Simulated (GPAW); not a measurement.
Consider MgTi2O4 (Imm2).

```cif
data_structure
_symmetry_space_group_name_H-M 'P 1'
_symmetry_Int_Tables_number 1
_cell_length_a 5.4307
_cell_length_b 5.4307
_cell_length_c 5.4307
_cell_angle_alpha 137.925
_cell_angle_beta 134.310
_cell_angle_gamma 63.844
_cell_volume 75.79
loop_
_atom_site_label
_atom_site_type_symbol
_atom_site_fract_x
_atom_site_fract_y
_atom_site_fract_z
_atom_site_occupancy
Ti1 Ti 0.97975 0.97975 0.00000 1
Ti2 Ti 0.28054 0.78054 0.50000 1
Mg3 Mg 0.70314 0.20314 0.50000 1
O4 O 0.75896 0.75896 0.00000 1
O5 O 0.48811 0.98811 0.50000 1
O6 O 0.21990 0.21990 0.00000 1
O7 O 0.99817 0.49817 0.50000 1
```

Absorber: atom 1, with 2 O at 1.96 Å, 1 O at 2.04 Å, 2 O at 2.11 Å and 1 O at 2.21 Å (distorted octahedral, site symmetry mm2). Method: GPAW, LDA, excited-electron core hole (neutral cell), 14-atom cell with 5.4 Å between holes, 4×4×4 k points, dipole transitions, Gaussian full width 0.94 eV up to 4 eV, rising linearly to 3.5 eV at 25 eV.

**Question.** Predict the near-edge structure at the Ti K edge.

Main maxima up to 30 eV above the zero (height): 3.9 eV (0.23), 7.0 eV (0.54), 15.9 eV (2.46) and 27.9 eV (1.34). A K edge sees empty p states. The first eV above the zero hold little dipole weight, as the lowest empty bands are of d character; the main edge, of 4p character, rises through 0.6 near 9 eV above the zero. The total-energy difference is 4971.02 eV. One term is added: -22.68 eV, since the hole is spin-paired here and a spin-polarised one costs that much less in the free atom (computed apart). The photon energy is then 4948.34 eV. The tabulated edge of the element is 4966 eV. The functional leaves an error in such absolute values: in the free atom LDA prices this hole 13.2 eV below PBE (computed apart), and PBE is itself good to a few eV.

The Ti K spectrum (energy from the lowest empty level; intensity scaled to a mean of 1 over the first 20 eV; polarised curves are means over the symmetry-equivalent atoms):

```tsv
E (eV)	isotropic	ε ∥ x	ε ∥ y	ε ∥ z
-2.0	0.00	0.00	0.00	0.00
-1.4	0.00	0.00	0.00	0.00
-0.8	0.00	0.01	0.00	0.00
-0.2	0.03	0.06	0.01	0.02
0.4	0.07	0.06	0.03	0.12
1.0	0.11	0.03	0.11	0.20
1.6	0.14	0.09	0.14	0.18
2.2	0.13	0.14	0.11	0.13
2.8	0.12	0.10	0.17	0.09
3.4	0.20	0.19	0.31	0.09
4.0	0.23	0.30	0.27	0.12
4.6	0.19	0.27	0.13	0.18
5.2	0.19	0.18	0.08	0.31
5.8	0.30	0.18	0.26	0.44
6.4	0.46	0.20	0.63	0.54
7.0	0.54	0.20	0.84	0.58
7.6	0.49	0.18	0.70	0.60
8.2	0.47	0.21	0.54	0.67
8.8	0.56	0.30	0.62	0.75
9.4	0.66	0.36	0.83	0.80
10.0	0.78	0.39	1.05	0.89
10.6	0.93	0.53	1.19	1.08
11.2	1.16	0.82	1.29	1.35
11.8	1.35	1.19	1.30	1.56
12.4	1.43	1.43	1.24	1.61
13.0	1.42	1.38	1.23	1.64
13.6	1.49	1.17	1.45	1.85
14.2	1.73	1.00	1.98	2.20
14.8	2.08	1.01	2.70	2.53
15.4	2.37	1.20	3.21	2.72
16.0	2.46	1.50	3.19	2.69
16.6	2.35	1.84	2.72	2.50
17.2	2.15	2.11	2.14	2.21
17.8	1.93	2.23	1.68	1.88
18.4	1.72	2.19	1.40	1.56
19.0	1.52	2.02	1.22	1.30
19.6	1.34	1.80	1.10	1.11
20.2	1.17	1.55	1.00	0.95
20.8	1.02	1.32	0.93	0.83
21.4	0.92	1.12	0.89	0.76
22.0	0.88	0.97	0.90	0.76
22.6	0.87	0.88	0.93	0.81
23.2	0.90	0.83	0.99	0.89
23.8	0.95	0.81	1.07	0.98
24.4	1.02	0.84	1.17	1.06
25.0	1.10	0.90	1.25	1.15
25.6	1.18	1.02	1.30	1.22
26.2	1.25	1.18	1.31	1.26
26.8	1.30	1.37	1.27	1.26
27.4	1.33	1.54	1.22	1.22
28.0	1.34	1.69	1.16	1.16
28.6	1.32	1.77	1.10	1.10
29.2	1.30	1.80	1.05	1.04
29.8	1.26	1.77	1.00	1.00
30.4	1.21	1.71	0.95	0.97
31.0	1.15	1.62	0.91	0.93
31.6	1.08	1.52	0.86	0.87
```

The unit cell's mesh shows no gap over 0.35 eV. That is right for a metallic compound; for a small-gap or correlated insulator it would be the fault of the functional or of the assumed magnetic order, and the hole would be screened too well. Quadrupole 1s→3d transitions, which feed the pre-edge, are not in the dipole spectrum. The crystal has 2 inequivalent Ti sites and not all are shown here, while a measurement adds them all. The holes are only 5.4 Å apart, so the shape is probably not converged with cell size; no larger cell was run here. The mesh is coarse (0.32 Å⁻¹ between points), so small maxima may be mesh ripples. Lifetime broadening is put in by hand, and intensities beyond about 20 eV depend on it and on the partial waves. The structure is a computed Materials Project entry and may be a hypothetical form.

Wall times of the underlying runs (GPAW, LDA, MgTi2O4, cutoff 500 eV), all on 4 MPI ranks of Intel Xeon Platinum 8559C (Emerald Rapids), shared host:

| run | atoms | k-mesh | spectrum's k-mesh | empty bands | core hole | wall time |
| --- | --- | --- | --- | --- | --- | --- |
| SCF | 7 | 9×9×9 | – | – | – | 60 s |
| core-level spectrum | 14 | 4×4×4 | 4×4×4 | 113 | XCH | 88 s |

[Banner, clock and machine lines of the logs are left out without a mark of their own.]

[Logs are printed without paths, hosts, clocks, repeated set-up lines and the standing remarks that a program may print on its own settings, such as how far it seeks lower states.]

[Hosts, paths, dates, database ids (printed as entryN), source tags and the programs' standing remarks are cut or masked in the printed files.]

[Lists of maxima count a maximum above −3 eV only where it reaches 4 % of the highest in the window and stands out from its surroundings by 2 % of it (1.5 % where it reaches 55 %); shoulders and weaker maxima are passed over, and of the rest the first, up to two pre-edge ones and the few strongest are named.]
